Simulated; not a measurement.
Records of electronic-structure calculations.

TiO2 (I4_1/amd): relaxation for a chemical potential. Symmetry: I4_1/amd, No. 141, tetragonal system. The conventional cell has a = 3.777 Å, b = 3.777 Å, c = 9.593 Å, α = 90.00°, β = 90.00°, γ = 90.00°. Nearest to Ti lie 6 O at 1.93 to 1.99 Å. O has 3 Ti at 1.93 to 1.99 Å nearest. Farther neighbours and most contacts between anions are not listed. The calculation used plane-wave PAW DFT, r2SCAN; relaxation of a reference phase for chemical potentials; PAW set soft_1, with cutoff 500 eV, 10×10×10 k-mesh, smearing width 0.01 eV, PAW set soft 1. The formation energy from Ti (hcp) and O (O2 molecule) is -3.326 eV/atom, the volume per atom, start and end is 11.46 and 11.41 Å³ and the cell vectors at the end, lengths are 5.490, 5.490, 5.490 Å. It took 1 run, 23 s in all on 4 threads of Arm Neoverse V1, shared host (the runs of this entry). The cell shrank by 0.5 % in volume. The energy per atom is on the program's own zero and has a meaning only in differences between runs alike.

[Hosts, paths, dates, database ids (printed as entryN), source tags and the programs' standing remarks are cut or masked in the printed files.]
